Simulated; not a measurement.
## What other settings do to the phonons of GaP (F-43m)

Aim: a phonon run on GaP (F-43m) at the usual settings, then tests of other inputs against it.

Main program and level: unnamed code; DFT LDA, scalar-relativistic, plane waves, PAW; PAW set soft_1.

**1. Set-up**

Symmetry: F-43m, No. 216, cubic system. Conventional cell: a = 5.391 Å, b = 5.391 Å, c = 5.391 Å, α = 90.00°, β = 90.00°, γ = 90.00°. Nearest to Ga lie 4 P at 2.33 Å. Nearest to P lie 4 Ga at 2.33 Å. Farther neighbours are not listed.

**2. Zone-centre response**

The cell comes from relaxations at this level that are not shown. The zone centre comes first: it holds the modes that light can see, as far as symmetry allows. The response to a homogeneous field gives the Born charges and the dielectric tensor, and its change with displacement the Raman tensors.

Contents of input.yaml:

```yaml
crystal:
  lattice:
    - [0.0, 2.6957056715, 2.6957056715]
    - [2.6957056715, 0.0, 2.6957056715]
    - [2.6957056715, 2.6957056715, 0.0]
  atoms:
    - { symbol: Ga, position: [0.0, 0.0, 0.0] }
    - { symbol: P, position: [0.25, 0.25, 0.25] }
kpoints:
  mp_grid: { grid: [12, 12, 12] }
hamiltonian:
  xc: lda
  pseudopotentials: { kind: paw, paw: { folder: soft_1 }, xc_functional: pbe }
scf:
  occupations: { method: fixed }
output:
  eigenvalues: true
phonons:
  method: dfpt
  dielectric: true
  rigid_motions: translations
  raman: true
```

The run is started by

```sh
$ dft run input.yaml --threads 4 --pin off --max-ram 10240MiB --backend cpu --events-out ev --progress --plain --runs-dir out
```

Numbers of over 12 decimals in the logs are rounded to 6 here.

The program printed:

```text
Engine: dft, aarch64-unknown-linux-gnu
Pseudopotentials: kind: paw
Pseudopotential: Ga, paw, valence charge 13, recommended cutoff 420 eV (normal), soft_1/Ga.paw
Pseudopotential: P, paw, valence charge 5, recommended cutoff 420 eV (normal), soft_1/P.paw
Functional definition: SPW92
  exchange = slater_x
  correlation = pw_c
Crystal: 2 atoms, lattice volume = 39.178 Å³
Basis set: ecut = 420 eV, 749 PW (Γ), exchange–correlation on 54×54×54 points (8 copies of the dense FFT grid, shifted against one another)
Bands: 13, of which v1, the nominal top of the filled ones, is band 9 counted from 1 (8 counted from 0)
Symmetry: 24 space group operations
k-points: 280 of 1728 (irreducible under 4 space group operations, time reversal used)
Non-local potential: Ga, projectors of the file, l = 0: 2, l = 1: 2, l = 2: 3, l = 3: 1
Non-local potential: P, projectors of the file, l = 0: 2, l = 1: 2, l = 2: 1
PAW form: soft (Blöchl's): semilocal exchange-correlation on the pseudo side does not see the compensation charge
PAW frozen core: Ga, regenerated for the run's functional, and the local potential with it (the file was generated under x = pbe(κ = 0.804, μ = 0.219515), c = pbe(β = 0.066725))
PAW frozen core: P, regenerated for the run's functional, and the local potential with it (the file was generated under x = pbe(κ = 0.804, μ = 0.219515), c = pbe(β = 0.066725))
PAW one-centre angular grid: Ga, 590 points (default); XC on 64 Gauss nodes
PAW one-centre angular grid: P, 110 points (default); XC on 64 Gauss nodes
Initial density: superposition of atomic densities (chi_scale 0.1, normalization cell, long waves kept (reshape's long-wave potential 0.00 eV rms))
Initial wavefunctions: pseudopotential atomic-orbital guess
Functional: x = slater, c = lda
SCF iter   1: F=—  HF=-4433.967793 eV  |F-HF|=—  |Δ(HF+E_count)|=         —  Δρ=4.49e-2  dr2=6.64e-1  ethr=3.10e-3  ⟨swp⟩=5.0  Hψ=19672  notcnv=0  defer=522
preconditioner: auto → none  [insulator: Δε(μ)=1.841 eV  Ē_g=15.510 eV  n_scr=14 (ndim 8)  ℏωp=25.2 eV  f_vac=0.000  ε∞_Penn≈3.6]
SCF iter   2: F=—  HF=-4433.790710 eV  |F-HF|=—  |Δ(HF+E_count)|=   1.77e-1  Δρ=2.03e-2  dr2=9.06e-2  ethr=3.10e-3  ⟨swp⟩=2.1  Hψ=6700  notcnv=0  defer=516
SCF iter   3: F=—  HF=-4433.776872 eV  |F-HF|=—  |Δ(HF+E_count)|=   1.38e-2  Δρ=5.13e-3  dr2=1.01e-2  ethr=5.04e-4  ⟨swp⟩=3.1  Hψ=6741  notcnv=0  defer=538
SCF iter   4: F=—  HF=-4433.773093 eV  |F-HF|=—  |Δ(HF+E_count)|=   3.78e-3  Δρ=2.32e-3  dr2=7.58e-4  ethr=5.61e-5  ⟨swp⟩=3.0  Hψ=7258  notcnv=0  defer=543
SCF iter   5: F=—  HF=-4433.772763 eV  |F-HF|=—  |Δ(HF+E_count)|=   3.29e-4  Δρ=5.30e-4  dr2=4.16e-5  ethr=4.21e-6  ⟨swp⟩=2.0  Hψ=6734  notcnv=0  defer=546
SCF iter   6: F=—  HF=-4433.772763 eV  |F-HF|=—  |Δ(HF+E_count)|=   1.57e-8  Δρ=2.97e-5  dr2=2.06e-7  ethr=2.31e-7  ⟨swp⟩=2.3  Hψ=4507  notcnv=0  defer=395
SCF iter   7: F=—  HF=-4433.772763 eV  |F-HF|=—  |Δ(HF+E_count)|=   7.67e-8  Δρ=6.01e-6  dr2=6.91e-9  ethr=1.14e-9  ⟨swp⟩=2.0  Hψ=6159  notcnv=0  defer=253
SCF iter   8: F=-4433.772763 eV  HF=-4433.772763 eV  |F-HF|=1.27e-11  |Δ(HF+E_count)|=  5.19e-10  Δρ=2.41e-7  dr2=9.76e-12  ethr=1.00e-12  ⟨swp⟩=9.2  Hψ=30385  notcnv=0
SCF 1 converged in 8 iterations: F = -4433.772763 eV  dr2 = 9.76e-12
  Residual-converged pass: ⟨swp⟩=1.1  Hψ=4794  notcnv=0  max |occ|·‖R‖ = 7.0e-9 eV (tolerance 1.0e-8 eV)  dr2=9.76e-12  dr2_onsite=1.25e-11  max |Δocc| = 0.0e0
  greatest PAW one-centre occupation: 0.994 electrons in one spin orbital (limit 2), on the Ga atom at site 0 (counted from 0), in its partial waves of l = 2
NSCF: frozen V_eff on 1 k-points
DFPT response loops at Γ: preconditioner auto → none (the input reference at scf.mixing.eps_inf says where Resta's filter doesn't serve); β = 0.50; Broyden in place of MSR1
── the response to a field inside a basis, on 12×12×12 k-points: an SCF that follows is theirs, and a resumed run solves both again ──
Bands: 10, of which v1, the nominal top of the filled ones, is band 9 counted from 1 (8 counted from 0)
k-points: 182
Initial density: handed on by an earlier stage of this run
Initial wavefunctions: pseudopotential atomic-orbital guess (no wavefunctions were taken with the density)
Eigensolver: Dense (182 Hₖ)
SCF iter   1: F=—  HF=-4433.772178 eV  |F-HF|=—  |Δ(HF+E_count)|=         —  Δρ=1.30e-4  dr2=2.47e-6  ethr=1.00e-1
preconditioner: auto → none  [insulator: Δε(μ)=1.476 eV  Ē_g=13.263 eV  n_scr=14 (ndim 8)  ℏωp=25.2 eV  f_vac=0.003  ε∞_Penn≈4.6]
SCF iter   2: F=—  HF=-4433.772177 eV  |F-HF|=—  |Δ(HF+E_count)|=   9.19e-7  Δρ=9.75e-5  dr2=1.51e-6  ethr=1.37e-8
SCF iter   3: F=—  HF=-4433.772178 eV  |F-HF|=—  |Δ(HF+E_count)|=   2.08e-7  Δρ=2.51e-5  dr2=2.26e-7  ethr=8.37e-9
SCF iter   4: F=—  HF=-4433.772177 eV  |F-HF|=—  |Δ(HF+E_count)|=   2.91e-7  Δρ=3.13e-6  dr2=2.88e-9  ethr=1.26e-9
SCF iter   5: F=—  HF=-4433.772177 eV  |F-HF|=—  |Δ(HF+E_count)|=  7.97e-10  Δρ=8.77e-7  dr2=1.49e-10  ethr=1.60e-11
SCF iter   6: F=-4433.772177 eV  HF=-4433.772177 eV  |F-HF|=1.82e-12  |Δ(HF+E_count)|=  7.28e-12  Δρ=1.20e-7  dr2=2.10e-12  ethr=1.00e-12
SCF 1 converged in 6 iterations: F = -4433.772177 eV  dr2 = 2.10e-12
DFPT response loops at Γ: mixed as the last ones told, above
DFPT response loops at Γ: mixed as the last ones told, above
WARN: field response: ε∞ stands inside a basis, on 12×12×12 points; the force constants stand on the 12×12×12 k-mesh, whose period is 13.02 times the interband length at k = (0.0000, 0.0000, 0.0000), direct gap 1.881 eV, under 14: take them and everything formed from them as unconverged, and compare with a denser kpoints.mp_grid
SCF converged after 8 iterations
Free energy (F): -4433.772763 eV
Harris-Foulkes:  -4433.772763 eV  (|F-HF|=1.27e-11)
Internal energy: -4433.772763 eV  (E = F + TS)
E sigma→0 (E₀):  -4433.772763 eV
Fermi energy:    7.244812 eV
--- Per-component energies (eV) ---
  E_band       = -58.610063
  E_kinetic    = 182.099627
  E_local      = -1658.770076  (includes V_loc(G=0)·N_el)
  E_nonlocal   = -57.283524
  E_hartree    = 1006.399850
  E_xc         = -135.943461
  E_vxc        = -118.582342  (∫ρ·V_xc dr)
  E_paw        = -2445.089591  (= ΣΔE_a)
  E_vpaw       = -418.873203  (= ΣTr[D̂ρ^β])
  E_aug_tail   = -0.000182  (compensation charges beyond the density's cutoff)
  E_ewald      = -1327.031238
  E_core_change = 1.845833  (= ΣΔE_core)
  E_smearing   = -0.000000  (= −TS)
  E_closure    = 0.000000  (closes the sum)
  Σ components = -4433.772763   (vs F -4433.772763, Δ=0.00e0)
--- Band table (eV; the first three rows and the last of 280) ---
  k-point 0: bands = [... 5 lower, -5.5231, 7.2448, 7.2448, 7.2448, 9.1254, 11.0239, 11.0239, 11.0239]
  k-point 1: bands = [... 5 lower, -5.4285, 6.3154, 7.1261, 7.1261, 9.6037, 11.2029, 11.2029, 11.2439]
  k-point 2: bands = [... 5 lower, -5.1513, 4.7783, 6.8485, 6.8485, 9.6353, 11.5983, 11.5983, 12.2492]
  k-point 279: bands = [... 5 lower, -2.2624, 0.4614, 3.4679, 3.6110, 11.8446, 12.1506, 13.2433, 13.3031]
--- Phonons (Γ-DFPT): 2 representative perturbations + reference, on 280 of 1728 k-points (Σ response iterations 6) ---
  k mesh reduced under 4 symmetry operations, with k and −k counted as one. Each operation leaves every solved perturbation unchanged. A smaller set is not considered because the run solves the response to a homogeneous field
  ASR residual: 9.289e-5 → 0.000e0 eV/Å²; symmetrization residual: 1.329e-6 eV/Å²
  ASR residual per site (eV/Å²): 7.76e-5 9.29e-5
  Γ frequencies (cm⁻¹): 0.00 0.00 0.00 364.97 364.97 364.97
  ε∞ (high-frequency dielectric tensor):
       10.636017    -0.000000     0.000000
       -0.000000    10.636017     0.000000
        0.000000     0.000000    10.636017
  ε⁰ (static dielectric tensor: ions relaxed, cell fixed):
       12.477588    -0.000000     0.000000
       -0.000000    12.477588     0.000000
        0.000000     0.000000    12.477588
  ε⁰ − ε∞ (ionic part):
        1.841570     0.000000    -0.000000
        0.000000     1.841570     0.000000
       -0.000000     0.000000     1.841570
  softest optical mode at Γ: 364.97 cm⁻¹; the repairs (sum rule, projections) moved no ω² at Γ by more than (0.94 cm⁻¹)²
  Born effective charges Z* (e; rows j = field, columns β = displacement):
    site 0:
         2.04666    0.00000   -0.00000
         0.00000    2.04666    0.00000
        -0.00000    0.00000    2.04666
    site 1:
        -2.04666   -0.00000    0.00000
        -0.00000   -2.04666   -0.00000
         0.00000   -0.00000   -2.04666
  Z* charge neutrality: 1.127e-4 e pre-enforcement
  solved inside a basis spanned on kpoints, on 12×12×12 k-points transformed towards the longest dipole: ε∞ is read to err by 3.0e-2, Z* by 1.4e-2 e (field_mesh: kpoints solves on kpoints); Z* is corrected for what the basis lacks
  Raman tensors (in the event stream and the table raman_tensors.tsv): an entry may err by 6.9e-3 Å², one of the second-order susceptibility by 7.5e-2 pm/V (basis, points and sum rule); their sum over the sites missed zero by 4.785e-5 Å² ahead of its enforcement
  optical modes at Γ without the LO–TO term, one row a degenerate level:
      ω (cm⁻¹)  modes    IR ((D/Å)²/amu)  static Raman (Å⁴/amu)  depolarisation
        364.97      3            13.5183               258.0117           0.750
  optical modes at Γ + LO–TO along q̂ = [1.0000, 0.0000, 0.0000]:
      ω (cm⁻¹)  modes    IR ((D/Å)²/amu)  static Raman (Å⁴/amu)  depolarisation
        364.97      2             9.0122               172.0078           0.750
        395.31      1             4.5061               220.4693           0.750
  optical modes at Γ + LO–TO along q̂ = [0.0000, 1.0000, 0.0000]:
      ω (cm⁻¹)  modes    IR ((D/Å)²/amu)  static Raman (Å⁴/amu)  depolarisation
        364.97      2             9.0122               172.0078           0.750
        395.31      1             4.5061               220.4693           0.750
  optical modes at Γ + LO–TO along q̂ = [0.0000, 0.0000, 1.0000]:
      ω (cm⁻¹)  modes    IR ((D/Å)²/amu)  static Raman (Å⁴/amu)  depolarisation
        364.97      2             9.0122               172.0078           0.750
        395.31      1             4.5061               220.4693           0.750
```

It took 1.9 min on 4 threads of Arm Neoverse V1, shared host; peak memory 1.2 GiB.

Numbers from this step:

| Property | Result |
| --- | --- |
| gap on the k-mesh | 1.387 eV |
| volume per atom | 19.59 Å³ |
| sum-rule residual before enforcement | 9.29e-5 eV/Å² |
| miss of the charge sum rule | 1.13e-4 e |
| estimated error of the dielectric tensor | 0.03029 |
| estimated error of the Born charges | 0.01351 e |
| point group | -43m |
| highest optical mode at the zone centre (no LO-TO term) | 365.0 cm⁻¹ |
| lowest optical zone-centre mode | 365.0 cm⁻¹ |
| mean high-frequency dielectric constant | 10.64 |
| largest Born charge (third of the trace) | 2.047 e |
| mean static dielectric constant | 12.48 |
| top of the zone-centre spectrum with the field | 395.3 cm⁻¹ |

Without the LO-TO term. Patterns of degenerate modes are one choice out of their space. Modes at Γ, with each element's share of the kinetic energy:

| mode | frequency (cm⁻¹) | symmetry | Ga % | P % |
| --- | --- | --- | --- | --- |
| 1 | 0.0 | acoustic | 69 | 31 |
| 2 | 0.0 | acoustic | 69 | 31 |
| 3 | 0.0 | acoustic | 69 | 31 |
| 4 | 365.0 | T2 | 31 | 69 |
| 5 | 365.0 | T2 | 31 | 69 |
| 6 | 365.0 | T2 | 31 | 69 |

Displacements in mode 6 (365.0 cm⁻¹), the largest set to 1:
```
Ga1  0.00 -0.30 -0.44
P2   0.00  0.68  1.00
```

Before it was imposed, the acoustic sum rule was missed by 9.3e-5 eV/Å² and the charge sum rule by 1.1e-4 e. Small misses are needed for a sound result but don't prove that mesh and cutoff are converged. The lowest optical mode is real, 365 cm⁻¹.

The log warns of the k mesh: “the force constants stand on the 12×12×12 k-mesh, whose period is 13.02 times the interband length at k = (0.0000, 0.0000, 0.0000), direct gap 1.881 eV, under 14: take them and everything formed from them as unconverged”.

**3. Phonons on a q mesh**

Stability and thermal properties need the whole zone. Linear response on a 4×4×4 q mesh gives force constants as far as a supercell of that size would, and the tensors from the zone-centre run are typed in so that the long-range dipole term is interpolated apart.

input.yaml, the sections that differ from step 2:

```yaml
phonons:
  method: dfpt
  qmesh: [4, 4, 4]
  temperatures: { t_max: 1000, t_step: 50 }
  qpath:
    path:
      - [[0.0, 0.0, 0.0], [-0.5, -0.5, 0.0], [-0.375, -0.375, 0.25]]
      - [[-0.375, 0.0, 0.375], [0.0, 0.0, 0.0], [0.0, 0.0, 0.5], [-0.5, -0.25, 0.25], [-0.5, -0.5, 0.0]]
    npoints: 10
  non_analytic_term:
    high_frequency_dielectric_tensor: [[10.636, 0.0, 0.0], [0.0, 10.636, 0.0], [0.0, 0.0, 10.636]]
    born_effective_charges:
      - { species: Ga, tensor: [[2.0467, 0.0, 0.0], [0.0, 2.0467, 0.0], [0.0, 0.0, 2.0467]] }
      - { species: P, tensor: [[-2.0467, 0.0, 0.0], [0.0, -2.0467, 0.0], [0.0, 0.0, -2.0467]] }
    source: "zone-centre run at this cell"
# crystal, kpoints, hamiltonian, scf, output: as in step 2
```

The program printed:

```text
Warning: phonons: the dynamical matrix that this run interpolates holds no multipole term above the dipole-dipole one, and a site of this crystal is no centre of inversion, so its interpolated transverse optical and acoustic branches and sound speeds can stay off near Gamma, and the density of states and the thermodynamics with them. What a run solves at a wave vector of phonons.qpoints, Gamma apart, where the deck admits one, is free of this, and under fd what a larger phonons.supercell samples
[...]
Crystal: 2 atoms, lattice volume = 39.178 Å³
Basis set: ecut = 420 eV, 749 PW (Γ), exchange–correlation on 54×54×54 points (8 copies of the dense FFT grid, shifted against one another)
Bands: 13, of which v1, the nominal top of the filled ones, is band 9 counted from 1 (8 counted from 0)
Symmetry: 24 space group operations
k-points: 72 of 1728 (time reversal used)
[...]
SCF iter   1: F=—  HF=-4433.967797 eV  |F-HF|=—  |Δ(HF+E_count)|=         —  Δρ=4.49e-2  dr2=6.64e-1  ethr=3.10e-3  ⟨swp⟩=5.0  Hψ=5067  notcnv=0  defer=129
[...]
SCF iter   9: F=-4433.772763 eV  HF=-4433.772763 eV  |F-HF|=0.00e0  |Δ(HF+E_count)|=  4.55e-12  Δρ=1.92e-8  dr2=7.63e-14  ethr=1.00e-12  ⟨swp⟩=5.8  Hψ=3897  notcnv=0
SCF 1 converged in 9 iterations: F = -4433.772763 eV  dr2 = 7.63e-14
[...]
NSCF: frozen V_eff on 72 k-points
[...]
DFPT response loops at q = (0, 0, 0) (fractional): preconditioner auto → none (the input reference at scf.mixing.eps_inf says where Resta's filter doesn't serve); β = 0.50; Broyden in place of MSR1
[...]
SCF converged after 9 iterations
Free energy (F): -4433.772763 eV
[...]
Internal energy: -4433.772763 eV  (E = F + TS)
E sigma→0 (E₀):  -4433.772763 eV
Fermi energy:    7.244813 eV
[...]
--- Band table (eV; the first three rows and the last of 72) ---
  k-point 0: bands = [... 5 lower, -5.5231, 7.2448, 7.2448, 7.2448, 9.1254, 11.0239, 11.0239, 11.0239]
  k-point 1: bands = [... 5 lower, -5.4285, 6.3154, 7.1261, 7.1261, 9.6037, 11.2029, 11.2029, 11.2439]
  k-point 2: bands = [... 5 lower, -5.1513, 4.7783, 6.8485, 6.8485, 9.6353, 11.5983, 11.5983, 12.2492]
  k-point 71: bands = [... 5 lower, -2.2624, 0.4614, 3.4679, 3.6110, 11.8446, 12.1506, 13.2433, 13.3031]
--- Phonons (Γ-DFPT): 2 representative perturbations + reference (Σ response iterations 6) ---
  ASR residual: 2.258e-5 → 0.000e0 eV/Å²; symmetrization residual: 1.283e-6 eV/Å²
  ASR residual per site (eV/Å²): 2.26e-5 6.98e-6
  Γ frequencies (cm⁻¹): 0.00 0.00 0.00 364.97 364.97 364.97
--- Phonons (arbitrary-q DFPT): 8 irreducible q on the 4×4×4 mesh ---
  q = [0.0000, 0.0000, 0.0000] (star 1, of the zone-centre solve; hermiticity 2.44e-7, symmetrization 1.50e-12): -0.00 0.00 0.00 364.97 364.97 364.97
  q = [0.0000, 0.0000, 0.2500] (star 8, 2 solved perturbations on 936 of 1728 k-point pairs; hermiticity 9.54e-8, symmetrization 1.70e-12): 66.42 66.42 161.42 362.60 362.60 385.25
[...]
q = [0.0000, 0.2500, 0.2500] (star 6, 4 solved perturbations in 1608 linear systems a pass and spin channel, the states on 510 of 1728 k-point pairs; hermiticity 3.70e-7, symmetrization 2.91e-13): 89.03 89.03 166.54 360.63 360.63 387.00
[...]
sum rule: each row above includes the acoustic sum rule's correction from the zone centre's row sums; it moved no ω² by more than (0.30 cm⁻¹)²
  mesh force constants: q→R imaginary residual 1.82e-18; ASR residual 2.258e-5 → 0.000e0 eV/Å²; symmetrization residual 5.329e-15 eV/Å²
  interpolated dispersion: 63 rows × 6 modes
  density of states and harmonic sums: on the 20×20×20 q-mesh, interpolated from the force constants of a 4×4×4 supercell (with the dipole–dipole term of supplied tensors)
  largest difference from the sums on the solved wave vectors: F 9.88e-3 eV, S 1.39e-5 and C_V 4.00e-6 eV/K
  zero-point energy: 0.093267 eV/cell   skipped modes (ω ≤ 0): 3   left out of the sums: 6.25e-5 of the cell's modes: C_V's classical limit lies that fraction below 3 k_B per atom; for a crystal, a wire or a layer, F and S can be off by more, and a phonons.interpolated_qmesh denser along its periods is the remedy for the sampling
```

It took 3.1 min on 4 threads; peak memory 2.1 GiB; 12 min of CPU time.

This step gave:

| Quantity | Value |
| --- | --- |
| sum-rule residual before enforcement | 2.26e-5 eV/Å² |
| lowest frequency on the path | 0 cm⁻¹ |
| highest frequency on the path or at a solved wavevector | 395.9 cm⁻¹ |
| mean frequency | 250.8 cm⁻¹ |
| Debye temperature (second moment) | 518 K |
| logarithmic mean frequency | 214.5 cm⁻¹ |
| lowest mode on the q mesh (acoustic modes at Γ apart) | 66.42 cm⁻¹ |
| zero-point energy per atom | 46.63 meV |
| heat capacity at 300 K | 21.69 J/(mol atoms K) |
| vibrational entropy at 300 K | 25.97 J/(mol atoms K) |
| edges of the widest gap between branches, on path and mesh | 251.1, 328.6 cm⁻¹ |

Frequencies (cm⁻¹) solved at each irreducible wavevector; negative means imaginary. Frequencies by wavevector, by row:

| q in reciprocal lattice units | star | mode 1 | mode 2 | mode 3 | mode 4 | mode 5 | mode 6 |
| --- | --- | --- | --- | --- | --- | --- | --- |
| 0 0 0 | 1 | 0 | 0 | 0 | 365 | 365 | 365 |
| 0 0 0.25 | 8 | 66.4 | 66.4 | 161.4 | 362.6 | 362.6 | 385.2 |
| 0 0 -0.5 | 4 | 79.1 | 79.1 | 233 | 363.1 | 363.1 | 370.7 |
| 0 0.25 0.25 | 6 | 89 | 89 | 166.5 | 360.6 | 360.6 | 387 |
| 0 0.25 -0.5 | 24 | 98.5 | 130.4 | 213.3 | 344.9 | 360.9 | 388.8 |
| 0 0.25 -0.25 | 12 | 94.1 | 130 | 192.6 | 346.2 | 359.2 | 391.9 |
| 0 -0.5 -0.5 | 3 | 101.5 | 101.5 | 251.1 | 362.5 | 362.5 | 367.1 |
| 0.25 -0.5 -0.25 | 6 | 123.3 | 142.5 | 216.4 | 328.6 | 364.5 | 393.4 |

Symmetry leaves 8 wavevectors to solve. The lowest mode among them, the acoustic zeros apart, lies at q = (0, 0, 0.25) and is real, 66.4 cm⁻¹.

(Continued in part 2 of 3.)

[Logs are printed without paths, hosts, clocks, repeated set-up lines and the standing remarks that a program may print on its own settings, such as how far it seeks lower states.]

[Hosts, paths, dates, database ids (printed as entryN), source tags and the programs' standing remarks are cut or masked in the printed files.]
